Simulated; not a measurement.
## Ge_Ga in GaN (P6_3mc), charge −1

One charge state (−1) of a substitutional impurity in GaN (P6_3mc), run in a cell of 72 host atoms with 1 Ga taken out and 1 Ge put in.

Calculated with an electronic-structure code; plane-wave PAW DFT, r2SCAN; relaxation and single points of a defect supercell at fixed charge in a uniform background.

## (1) The starting structure

The cell holds 72 atoms: 35 Ga, 36 N and 1 Ge. Its edges and angles: a = 9.550 Å, b = 9.550 Å, c = 10.368 Å, α = 90.0°, β = 90.0°, γ = 120.0°. It derives from GaN (space group P6_3mc). Nearest the centre at fractional (0.444, 0.556, 0.500): Ge34 at 0.00 Å, N11 at 1.95 Å, N43 at 1.95 Å, N35 at 1.95 Å, N40 at 1.95 Å, Ga9 at 3.18 Å, Ga13 at 3.18 Å, Ga41 at 3.18 Å. The cell carries charge −1.

Coordinates:

```xyz
72
Lattice="9.5498 0.0000 0.0000 -4.7749 8.2704 0.0000 0.0000 0.0000 10.3677" Properties=species:S:1:pos:R:3 pbc="T T T"
Ga    1.5916    0.9189    2.5873
Ga    0.0000    1.8379    5.1792
N     1.5916    0.9189    4.5405
N     0.0000    1.8379    1.9486
Ga    1.5916    0.9189    7.7711
Ga    0.0000    1.8379   10.3630
N     1.5916    0.9189    9.7243
N     0.0000    1.8379    7.1324
Ga    0.0000    3.6757    2.5873
Ga   -1.5916    4.5947    5.1792
N     0.0000    3.6757    4.5405
N    -1.5916    4.5947    1.9486
Ga    0.0000    3.6757    7.7711
Ga   -1.5916    4.5947   10.3630
N     0.0000    3.6757    9.7243
N    -1.5916    4.5947    7.1324
Ga   -1.5916    6.4325    2.5873
Ga   -3.1833    7.3515    5.1792
N    -1.5916    6.4325    4.5405
N    -3.1833    7.3515    1.9486
Ga   -1.5916    6.4325    7.7711
Ga   -3.1833    7.3515   10.3630
N    -1.5916    6.4325    9.7243
N    -3.1833    7.3515    7.1324
Ga    4.7749    0.9189    2.5873
Ga    3.1833    1.8379    5.1792
N     4.7749    0.9189    4.5405
N     3.1833    1.8379    1.9486
Ga    4.7749    0.9189    7.7711
Ga    3.1833    1.8379   10.3630
N     4.7749    0.9189    9.7243
N     3.1833    1.8379    7.1324
Ga    3.1833    3.6757    2.5873
Ge    1.5916    4.5947    5.1792
N     3.1833    3.6757    4.5405
N     1.5916    4.5947    1.9486
Ga    3.1833    3.6757    7.7711
Ga    1.5916    4.5947   10.3630
N     3.1833    3.6757    9.7243
N     1.5916    4.5947    7.1324
Ga    1.5916    6.4325    2.5873
Ga    0.0000    7.3515    5.1792
N     1.5916    6.4325    4.5405
N     0.0000    7.3515    1.9486
Ga    1.5916    6.4325    7.7711
Ga    0.0000    7.3515   10.3630
N     1.5916    6.4325    9.7243
N     0.0000    7.3515    7.1324
Ga    7.9582    0.9189    2.5873
Ga    6.3665    1.8379    5.1792
N     7.9582    0.9189    4.5405
N     6.3665    1.8379    1.9486
Ga    7.9582    0.9189    7.7711
Ga    6.3665    1.8379   10.3630
N     7.9582    0.9189    9.7243
N     6.3665    1.8379    7.1324
Ga    6.3665    3.6757    2.5873
Ga    4.7749    4.5947    5.1792
N     6.3665    3.6757    4.5405
N     4.7749    4.5947    1.9486
Ga    6.3665    3.6757    7.7711
Ga    4.7749    4.5947   10.3630
N     6.3665    3.6757    9.7243
N     4.7749    4.5947    7.1324
Ga    4.7749    6.4325    2.5873
Ga    3.1833    7.3515    5.1792
N     4.7749    6.4325    4.5405
N     3.1833    7.3515    1.9486
Ga    4.7749    6.4325    7.7711
Ga    3.1833    7.3515   10.3630
N     4.7749    6.4325    9.7243
N     3.1833    7.3515    7.1324
```

Screening for the image-charge correction: ε∞ = (5.83, 5.83, 6.02), ε0 = (10.10, 10.10, 11.19), computed on the host (DFPT, PBEsol, on the r2SCAN cell), and a cell off the functional's own equilibrium shifts the ionic part.

The cell's shortest repeat is 9.5 Å.

The run is spin-polarised, with the moment locked to 2 μB.

## (2) Relaxation, r2SCAN

Random displacements of about 0.05 Å break the site symmetry at the start, so that the relaxation can reach a distorted minimum if there is one. Forces are taken at one point at (¼, ¼, ¼). The cell holds 1 electron more than the neutral one, with a uniform background that keeps it neutral on the whole. The moment is locked at 2 μB to get this spin state; other moments, where tried, are runs of their own.

qm1_M2.relax/input.yaml

```yaml
crystal:
  lattice:
    - [3.18327254, 0.0, 0.0]
    - [-1.59163627, 2.75679489, 0.0]
    - [0.0, 0.0, 5.18383161]
  atoms:
    - { symbol: Ga, position: [0.66666667, 0.33333333, 0.49910624] }
    - { symbol: Ga, position: [0.33333333, 0.66666667, 0.99910624] }
    - { symbol: "N", position: [0.66666667, 0.33333333, 0.87589376] }
    - { symbol: "N", position: [0.33333333, 0.66666667, 0.37589376] }
  supercell: [3, 3, 2]
  defects: [{ substitution: { at: 33, symbol: Ge } }]
total_charge: -1
basis:
  ecutwfc: 500
  xc_grid: 2
hamiltonian:
  xc: r2scan
  pseudopotentials: { kind: paw, paw: { folder: soft_1 } }
kpoints:
  mp_grid: { grid: [1, 1, 1], shift: [0.25, 0.25, 0.25] }
magnetization:
  spin_polarized: true
  initial_magnetization: 2
  spin_locking: { lock_magnetization: hard }
scf:
  occupations: { method: fixed }
  max_iter: 60
output:
  forces: true
  charged_corrections: { epsilon: [5.83, 5.83, 6.02], static_epsilon: [10.1, 10.1, 11.19] }
relax:
  f_tol: 0.02
  max_steps: 80
  random_displacement: { amplitude: 0.05, seed: 7931 }
checkpoint:
  write: "../qm1_M2.relax.run"
  compress: false
  write_wavefunctions: true
  write_every: 100000
```

Launch:

```console
> dft run input.yaml --threads 4 --pin off --max-ram 15073MiB --backend cpu --events-out ev --progress --plain --runs-dir out
```

Numbers of over 12 decimals in the logs are rounded to 6 here.

The program printed:

```text
[... repeated set-up lines and file paths are left out, and long positions are rounded to six places ...]
Warning: This run holds its total moment fixed (magnetization.spin_locking.lock_magnetization: hard) and mixes its density by anderson or broyden (scf.mixing.algorithm, typed or taken by auto). [...]
Engine: dft, aarch64-unknown-linux-gnu
Pseudopotentials: kind: paw
Pseudopotential: Ga, paw, valence charge 13, recommended cutoff 500 eV (meta_gga), soft_1/Ga.paw
Pseudopotential: N, paw, valence charge 5, recommended cutoff 500 eV (meta_gga), soft_1/N.paw
Pseudopotential: Ge, paw, valence charge 14, recommended cutoff 500 eV (meta_gga), soft_1/Ge.paw
Functional definition: r2SCAN
  parameter k0 = 0.174
  parameter k1 = 0.065
  parameter a1 = 4.9479
  exchange = r2scan_x(k0 = k0, k1 = k1, a1 = a1)
  correlation = r2scan_c
Crystal: 72 atoms, lattice volume = 818.845 Å³
Basis set: ecut = 500 eV, 20899 PW (Γ), exchange–correlation on 144×144×160 points (8 copies of the dense FFT grid, shifted against one another)
Bands: 398, of which v1, the nominal top of the filled ones, is band 325 counted from 1 (324 counted from 0)
Symmetry: 1 space group operations
k-points: 1
Non-local potential: Ga, projectors of the file, l = 0: 2, l = 1: 2, l = 2: 3, l = 3: 1
Non-local potential: N, projectors of the file, l = 0: 2, l = 1: 2, l = 2: 1
Non-local potential: Ge, projectors of the file, l = 0: 2, l = 1: 2, l = 2: 3, l = 3: 1
PAW form: soft (Blöchl's): semilocal exchange-correlation on the pseudo side does not see the compensation charge
PAW frozen core: Ga, regenerated for the run's functional (the file was generated under x = pbe(κ = 0.804, μ = 0.219515), c = pbe(β = 0.066725))
PAW frozen core: N, regenerated for the run's functional (the file was generated under x = pbe(κ = 0.804, μ = 0.219515), c = pbe(β = 0.066725))
PAW frozen core: Ge, regenerated for the run's functional (the file was generated under x = pbe(κ = 0.804, μ = 0.219515), c = pbe(β = 0.066725))
PAW one-centre angular grid: Ga, 590 points (default); XC on 160 Gauss nodes
PAW one-centre angular grid: N, 302 points (default); XC on 160 Gauss nodes
PAW one-centre angular grid: Ge, 590 points (default); XC on 160 Gauss nodes
Initial density: superposition of atomic densities (chi_scale 0.1, normalization cell, long waves kept (reshape's long-wave potential 0.10 eV rms))
Starting moments: Σ|m| = 2 μB on 72 of 72 sites
Initial wavefunctions: pseudopotential atomic-orbital guess
Functional: x = r2scan, c = r2scan; τ floored in thin density (d = 2e-4 eV/Å³)
SCF iter   1: F=—  HF=-150861.670908 eV  |F-HF|=—  |Δ(HF+E_count)|=         —  Δρ=5.72e-2 (↑5.41e-2 ↓5.72e-2)  dr2=8.78e1  dr2_τ=2.61e0  dr2_m=8.82e-2  M=2.000 μB ∫|m|=2.068 μB  β_m=1.20  ethr=3.10e-3  ⟨swp⟩=4.0  Hψ=2710  notcnv=0  defer=134
preconditioner: auto → Resta (q_TF=auto, 2.625 Å⁻¹)  ε∞=4.4  [insulator: Δε(μ)=0.153 eV  Ē_g=17.933 eV  n_scr=236 (ndim 8)  ℏωp=33.1 eV  f_vac=0.000  ε∞_Penn≈4.4]
spin=Collinear: Resta preconditioning applied to the charge; magnetization (m = ρ↑ − ρ↓) channel mixes plain (no charge-response kernel on spin).
SCF iter   2: F=—  HF=-150847.802046 eV  |F-HF|=—  |Δ(HF+E_count)|=    1.39e1  Δρ=3.55e-2 (↑3.55e-2 ↓3.47e-2)  dr2=3.04e1  dr2_τ=1.30e-1  dr2_m=1.01e-2  M=2.000 μB ∫|m|=2.183 μB  β_m=1.20  ethr=3.10e-3  ⟨swp⟩=2.0  Hψ=1290  notcnv=0  defer=137  κ⁻¹=1.0e0(r=1)
SCF iter   3: F=—  HF=-150845.752185 eV  |F-HF|=—  |Δ(HF+E_count)|=    2.05e0  Δρ=1.69e-2 (↑1.64e-2 ↓1.69e-2)  dr2=4.90e0  dr2_τ=2.88e-2  dr2_m=4.10e-3  M=2.000 μB ∫|m|=2.243 μB  β_m=1.20  ethr=3.10e-3  ⟨swp⟩=3.0  Hψ=1307  notcnv=0  defer=139  κ⁻¹=7.5e-2(r=2)
SCF iter   4: F=—  HF=-150845.849768 eV  |F-HF|=—  |Δ(HF+E_count)|=   9.76e-2  Δρ=9.64e-3 (↑9.64e-3 ↓9.39e-3)  dr2=1.60e0  dr2_τ=1.55e-2  dr2_m=1.13e-3  M=2.000 μB ∫|m|=2.222 μB  β_m=1.20  ethr=7.54e-4  ⟨swp⟩=2.0  Hψ=878  notcnv=0  defer=140  κ⁻¹=1.0e-2(r=3)
SCF iter   5: F=—  HF=-150845.804916 eV  |F-HF|=—  |Δ(HF+E_count)|=   4.49e-2  Δρ=2.15e-3 (↑2.15e-3 ↓1.73e-3)  dr2=8.87e-2  dr2_τ=6.41e-4  dr2_m=1.40e-3  M=2.000 μB ∫|m|=2.199 μB  β_m=1.20  ethr=2.45e-4  ⟨swp⟩=2.0  Hψ=866  notcnv=0  defer=142  κ⁻¹=5.3e-4(r=4)
SCF iter   6: F=—  HF=-150845.830624 eV  |F-HF|=—  |Δ(HF+E_count)|=   2.57e-2  Δρ=1.72e-3 (↑1.44e-3 ↓1.72e-3)  dr2=3.59e-2  dr2_τ=2.60e-4  dr2_m=3.21e-4  M=2.000 μB ∫|m|=2.217 μB  β_m=1.20  ethr=1.37e-5  ⟨swp⟩=3.0  Hψ=1318  notcnv=0  defer=142  κ⁻¹=3.9e-4(r=5)
SCF iter   7: F=—  HF=-150845.855097 eV  |F-HF|=—  |Δ(HF+E_count)|=   2.45e-2  Δρ=9.32e-4 (↑9.32e-4 ↓8.46e-4)  dr2=1.22e-2  dr2_τ=7.09e-5  dr2_m=6.92e-5  M=2.000 μB ∫|m|=2.219 μB  β_m=1.20  ethr=5.53e-6  ⟨swp⟩=2.0  Hψ=1315  notcnv=0  defer=142  κ⁻¹=5.5e-5(r=6)
SCF iter   8: F=—  HF=-150845.860497 eV  |F-HF|=—  |Δ(HF+E_count)|=   5.40e-3  Δρ=2.17e-4 (↑2.17e-4 ↓2.10e-4)  dr2=1.21e-3  dr2_τ=1.35e-5  dr2_m=5.93e-5  M=2.000 μB ∫|m|=2.213 μB  β_m=1.20  ethr=1.88e-6  ⟨swp⟩=2.5  Hψ=1316  notcnv=0  defer=142  κ⁻¹=1.5e-5(r=7)
SCF iter   9: F=—  HF=-150845.860949 eV  |F-HF|=—  |Δ(HF+E_count)|=   4.52e-4  Δρ=1.12e-4 (↑1.03e-4 ↓1.12e-4)  dr2=1.80e-4  dr2_τ=2.26e-6  dr2_m=4.43e-6  M=2.000 μB ∫|m|=2.215 μB  β_m=1.20  ethr=1.86e-7  ⟨swp⟩=2.0  Hψ=1443  notcnv=0  defer=140  κ⁻¹=2.7e-6(r=8)
SCF iter  10: F=—  HF=-150845.861192 eV  |F-HF|=—  |Δ(HF+E_count)|=   2.44e-4  Δρ=6.89e-5 (↑6.89e-5 ↓6.22e-5)  dr2=5.87e-5  dr2_τ=8.08e-7  dr2_m=6.76e-7  M=2.000 μB ∫|m|=2.215 μB  β_m=1.20  ethr=2.77e-8  ⟨swp⟩=2.0  Hψ=1311  notcnv=0  defer=140  κ⁻¹=2.0e-6(r=8)
SCF iter  11: F=—  HF=-150845.861362 eV  |F-HF|=—  |Δ(HF+E_count)|=   1.70e-4  Δρ=3.08e-5 (↑2.90e-5 ↓3.08e-5)  dr2=1.09e-5  dr2_τ=1.35e-7  dr2_m=1.60e-7  M=2.000 μB ∫|m|=2.215 μB  β_m=1.20  ethr=9.02e-9  ⟨swp⟩=2.0  Hψ=1311  notcnv=0  defer=142  κ⁻¹=2.2e-6(r=8)
SCF iter  12: F=-150845.861393 eV  HF=-150845.861387 eV  |F-HF|=6.31e-6  |Δ(HF+E_count)|=   2.49e-5  Δρ=1.91e-5 (↑1.91e-5 ↓1.81e-5)  dr2=5.32e-6  dr2_τ=3.73e-8  dr2_m=2.17e-8  M=2.000 μB ∫|m|=2.215 μB  ethr=1.54e-9  ⟨swp⟩=3.0  Hψ=2088  notcnv=0
SCF 1 converged in 12 iterations: F = -150845.861393 eV  dr2 = 5.32e-6
  greatest PAW one-centre occupation: 0.998 electrons in one spin orbital (limit 2), on the Ge atom at site 33 (counted from 0), in its partial waves of l = 2
relax step   1: F+E_penalty+E_count = -150845.86139310 eV  Δ(F+E_penalty+E_count) = +0.000e0 eV  max|allowed force component| = 1.519e0 eV/Å  Δτ_max = 0.0000 Å  (12 SCF iters, dr2 threshold 1.00e-5 eV, accepted)
[... the SCF cycles and remarks between the steps are left out from here to the last step ...]
[...]
SCF iter   3: F=—  HF=-150847.698503 eV  |F-HF|=—  |Δ(HF+E_count)|=   3.02e-5  Δρ=1.33e-4 (↑1.27e-4 ↓1.33e-4)  dr2=2.22e-4  dr2_τ=9.22e-7  dr2_m=3.34e-7  M=2.000 μB ∫|m|=2.213 μB  β_m=1.20  ethr=9.17e-8  ⟨swp⟩=2.0  Hψ=772  notcnv=0  defer=135  κ⁻¹=7.5e-2(r=2)
SCF iter   4: F=—  HF=-150847.698536 eV  |F-HF|=—  |Δ(HF+E_count)|=   3.23e-5  Δρ=3.01e-5 (↑2.62e-5 ↓3.01e-5)  dr2=2.19e-5  dr2_τ=1.21e-7  dr2_m=5.16e-7  M=2.000 μB ∫|m|=2.213 μB  β_m=1.20  ethr=3.42e-8  ⟨swp⟩=2.0  Hψ=1311  notcnv=0  defer=135  κ⁻¹=4.8e-3(r=3)
SCF iter   5: F=—  HF=-150847.699047 eV  |F-HF|=—  |Δ(HF+E_count)|=   5.12e-4  Δρ=1.83e-5 (↑1.83e-5 ↓1.63e-5)  dr2=8.56e-6  dr2_τ=3.70e-8  dr2_m=7.71e-8  M=2.000 μB ∫|m|=2.213 μB  β_m=1.20  ethr=3.38e-9  ⟨swp⟩=2.0  Hψ=1307  notcnv=0  defer=135  κ⁻¹=2.4e-3(r=4)
SCF iter   6: F=—  HF=-150847.699049 eV  |F-HF|=—  |Δ(HF+E_count)|=   1.85e-6  Δρ=9.36e-6 (↑9.36e-6 ↓9.36e-6)  dr2=2.27e-6  dr2_τ=1.20e-8  dr2_m=5.18e-8  M=2.000 μB ∫|m|=2.213 μB  β_m=1.20  ethr=1.32e-9  ⟨swp⟩=2.0  Hψ=1057  notcnv=0  defer=135  κ⁻¹=6.2e-4(r=5)
SCF iter   7: F=—  HF=-150847.699049 eV  |F-HF|=—  |Δ(HF+E_count)|=   2.11e-7  Δρ=3.60e-6 (↑3.60e-6 ↓3.28e-6)  dr2=3.13e-7  dr2_τ=2.31e-9  dr2_m=2.72e-9  M=2.000 μB ∫|m|=2.213 μB  β_m=1.20  ethr=3.50e-10  ⟨swp⟩=2.0  Hψ=1309  notcnv=0  defer=135  κ⁻¹=1.5e-4(r=6)
SCF iter   8: F=-150847.699049 eV  HF=-150847.699049 eV  |F-HF|=1.10e-7  |Δ(HF+E_count)|=   6.39e-8  Δρ=1.47e-6 (↑1.47e-6 ↓1.36e-6)  dr2=4.61e-8  dr2_τ=2.84e-10  dr2_m=3.49e-10  M=2.000 μB ∫|m|=2.213 μB  ethr=1.54e-11  ⟨swp⟩=3.5  Hψ=2105  notcnv=0
SCF 9 converged in 8 iterations: F = -150847.699049 eV  dr2 = 4.61e-8
relax step   9: F+E_penalty+E_count = -150847.69904948 eV  Δ(F+E_penalty+E_count) = -9.385e-4 eV  max|allowed force component| = 1.469e-2 eV/Å  Δτ_max = 0.0074 Å  (8 SCF iters, accepted)
NSCF: frozen V_eff on 1 k-points
the band table was solved once a step of the walk had ended and its energy, with any forces and stress, was formed, with the checks that follow a solve (2958 applications of the Hamiltonian). They found nothing against the state; [...]
iter 1 solved again at ethr=7.11e-12 eV; its pass at ethr=3.10e-3 eV (dr2=4.62e-8 eV) is discarded
SCF iter   1: F=—  HF=-150847.699049 eV  |F-HF|=—  |Δ(HF+E_count)|=         —  Δρ=1.47e-6 (↑1.47e-6 ↓1.36e-6)  dr2=4.60e-8  dr2_τ=2.84e-10  dr2_m=3.48e-10  M=2.000 μB ∫|m|=2.213 μB  β_m=1.20  ethr=7.11e-12  ⟨swp⟩=1.0  Hψ=2210  notcnv=0
SCF iter   2: F=-150847.699049 eV  HF=-150847.699049 eV  |F-HF|=6.05e-8  |Δ(HF+E_count)|=   6.18e-8  Δρ=1.12e-6 (↑1.09e-6 ↓1.12e-6)  dr2=2.74e-8  dr2_τ=1.47e-10  dr2_m=2.71e-11  M=2.000 μB ∫|m|=2.213 μB  ethr=7.08e-12  ⟨swp⟩=2.5  Hψ=1563  notcnv=0
SCF 10 converged in 2 iterations: F = -150847.699049 eV  dr2 = 2.74e-8
NSCF: frozen V_eff on 1 k-points
the band table was solved once a step of the walk had ended and its energy, with any forces and stress, was formed, with the checks that follow a solve (2238 applications of the Hamiltonian). They found nothing against the state; [...]
SCF converged after 2 iterations
Stability not checked: this state was not tested for a lower state beside it, because the mixer in use, unlike msr1, does not test its closes by its own steps (another_mixer; see scf.mixing.algorithm and scf.lower_state_search)
Magnetization: 2.0000 μB (326.0000 up, 324.0000 down)
Absolute magnetization: 2.1512 μB (∫|ρ↑−ρ↓|, with the PAW one-centre terms)
Spin contamination: 0.0056 ħ² per cell (⟨S²⟩ above its minimum at these occupations)
Per-site moments (μB) at R_I (Å): [(0.00198752, 0.801152), (0.00231485, 0.803671), (0.020386, 0.801486), [... 69 left out ...]
Free energy (F): -150847.699049 eV
Harris-Foulkes:  -150847.699049 eV  (|F-HF|=6.05e-8)
Internal energy: -150847.699049 eV  (E = F + TS)
E sigma→0 (E₀):  -150847.699049 eV
Fermi energy:    13.323077 (↑ 13.398385, ↓ 9.190206) eV
--- Per-component energies (eV) ---
  E_band       = -615.089611
  E_kinetic    = 8659.868330
  E_local      = -51605.483452  (includes V_loc(G=0)·N_el)
  E_nonlocal   = -1599.853316
  E_hartree    = 32434.625908
  E_xc         = -4194.406282
  E_vxc        = -5073.978352  (∫ρ·V_xc dr)
  E_paw        = -77102.993115  (= ΣΔE_a)
  E_vpaw       = -16141.934863  (= ΣTr[D̂ρ^β])
  E_aug_tail   = 0.000825  (compensation charges beyond the density's cutoff)
  E_vtau       = 277.039480  (kinetic-family band-sum trace: ∫τ·v_τ [+ j·A + Jᵃ·Aᵃ] dr)
  E_ewald      = -57414.450568
  E_core_change = -25.007380  (= ΣΔE_core)
  E_smearing   = -0.000000  (= −TS)
  E_closure    = -0.000000  (closes the sum)
  E_deformation_potential = -18.115154  (in the stress; not in F)
  Σ components = -150847.699049   (vs F -150847.699049, Δ=0.00e0)
--- Forces (eV/Å), atoms counted from 1 ---
  atom   1  Ga     0.00023236     0.00000297     0.00473436
  atom   2  Ga     0.00438406    -0.00540833     0.00025957
  [... 6 atoms left out ...]
  atom   9  Ga    -0.00049194     0.00523549    -0.00409293
  [... 1 atom left out ...]
  atom  11  N      0.00494448     0.00700916    -0.00010575
  [... 1 atom left out ...]
  atom  13  Ga    -0.00288592     0.00183845     0.00407159
  [... 19 atoms left out ...]
  atom  33  Ga    -0.00217919     0.00477465    -0.00371550
  atom  34  Ge     0.01218928     0.01209103     0.00200235
  atom  35  N     -0.01444179     0.01467358     0.00946645
  [... 4 atoms left out ...]
  atom  40  N      0.00603939    -0.00181818    -0.01041811
  atom  41  Ga     0.00002168     0.00638083     0.00543166
  [... 1 atom left out ...]
  atom  43  N     -0.00291993     0.00148593    -0.00227209
  [... 1 atom left out ...]
  atom  45  Ga    -0.00319037     0.01359933    -0.00048602
  [... 27 atoms left out ...]
  max |Σ_I F_I| component: 4.69e-3 eV/Å
--- Charged-cell corrections in eV (Makov–Payne, q = -1.000 e, ε = [10.100, 10.100, 11.190]) ---
  F (periodic)     = -150847.699049  (uncorrected; the corrections below are reported, never added to it)
  E_corr1          = +0.209877  (monopole, q²α_M/2ε̄L, of the cell on which ε is isotropic)
  F Makov-Payne    = -150847.489172  (F + E_corr1; no measured alignment; for a localised charge, not one spread in a band: unchecked)
  no potential alignment in this run, which stands beside a crystal: run the host's input off dft write-host-input, and read the two finished runs by dft place-levels (neither reads a slab, a wire or a sheet, whose cell leaves a vacuum)
--- Band table (eV) ---
  k-point 0 ↑: bands = ["-14.5757", "-14.5719", "-14.5576", "-14.4936", [... 390 left out ...] "18.6261", "18.7270", "18.8892", "19.0361"]
  k-point 0 ↓: bands = ["-14.5278", "-14.5252", "-14.4456", "-14.4047", [... 390 left out ...] "18.6934", "18.7843", "18.9586", "19.0958"]
--- Relaxed structure (9 steps of the walk, 8 accepted, 0 SCFs on fresh bases) ---
  F+E_penalty+E_count = -150847.69904948 eV   max|allowed force component| = 1.469e-2 eV/Å
  atoms:
    - { symbol: Ga, position: [0.222353, 0.111742, 0.248953] }
    - { symbol: Ga, position: [0.111050, 0.223434, 0.499211] }
    [... 6 atoms left out ...]
    - { symbol: Ga, position: [0.219401, 0.444141, 0.244712] }
    [... 1 atom left out ...]
    - { symbol: N, position: [0.211828, 0.444288, 0.431086] }
    [... 1 atom left out ...]
    - { symbol: Ga, position: [0.221942, 0.446049, 0.751321] }
    [... 19 atoms left out ...]
    - { symbol: Ga, position: [0.557799, 0.444082, 0.244245] }
    - { symbol: Ge, position: [0.433886, 0.534645, 0.504701] }
    - { symbol: N, position: [0.565555, 0.443590, 0.430287] }
    [... 4 atoms left out ...]
    - { symbol: N, position: [0.447790, 0.563309, 0.697625] }
    - { symbol: Ga, position: [0.553241, 0.773513, 0.251053] }
    [... 1 atom left out ...]
    - { symbol: N, position: [0.546818, 0.761246, 0.442301] }
    [... 1 atom left out ...]
    - { symbol: Ga, position: [0.558691, 0.784237, 0.753525] }
    [... 27 atoms left out ...]
```

Elapsed: 9.3 min, on 4 threads of Arm Neoverse V2, shared host; peak memory 5 GiB; 37 min of CPU time.

Step by step:

```csv
step,energy less that of the first step (eV),largest force component (eV/Å)
1,0.0000,1.5195
2,-1.2440,0.8447
3,-1.7544,0.5947
4,-1.7718,0.3069
5,-1.7498,0.8454
6,-1.8086,0.1429
7,-1.8267,0.2281
8,-1.8367,0.0534
9,-1.8377,0.0147
```

Relaxation step 5 was tried and not accepted.

The atoms that moved most (Å, from the sites as typed, ahead of the random displacement, the mean shift of all atoms taken out):

```csv
atom,dx,dy,dz,length
Ge34,0.002,-0.175,0.053,0.183
N43,-0.002,-0.139,0.045,0.146
N35,0.102,-0.010,-0.080,0.130
N11,-0.096,-0.004,-0.071,0.119
N40,-0.002,0.062,0.100,0.118
Ga45,0.002,0.051,0.041,0.065
Ga33,0.026,-0.005,-0.055,0.061
Ga9,-0.023,-0.005,-0.050,0.055
```

The largest force component ends at 0.0147 eV/Å, within the tolerance of 0.02 eV/Å. The energy fell by 1.84 eV, counted from the randomly displaced start.

Neighbours of Ge34 at the end:

```
atom  distance (Å)
 N43         1.983
 N11         1.999
 N35         2.006
 N40         2.014
Ga26         3.028
 Ga2         3.030
Ga37         3.101
Ga13         3.104
```

(Continued in part 2 of 2.)

[Logs are printed without paths, hosts, clocks, repeated set-up lines and the standing remarks that a program may print on its own settings, such as how far it seeks lower states.]

[Hosts, paths, dates, database ids (printed as entryN), source tags and the programs' standing remarks are cut or masked in the printed files.]

[A defect's name tells the site on which it was built; relaxed atoms can leave that site.]

[For some hosts the program warned that the k-mesh of the response run may be too coarse for force constants and the static dielectric constant; such warnings are not shown here.]
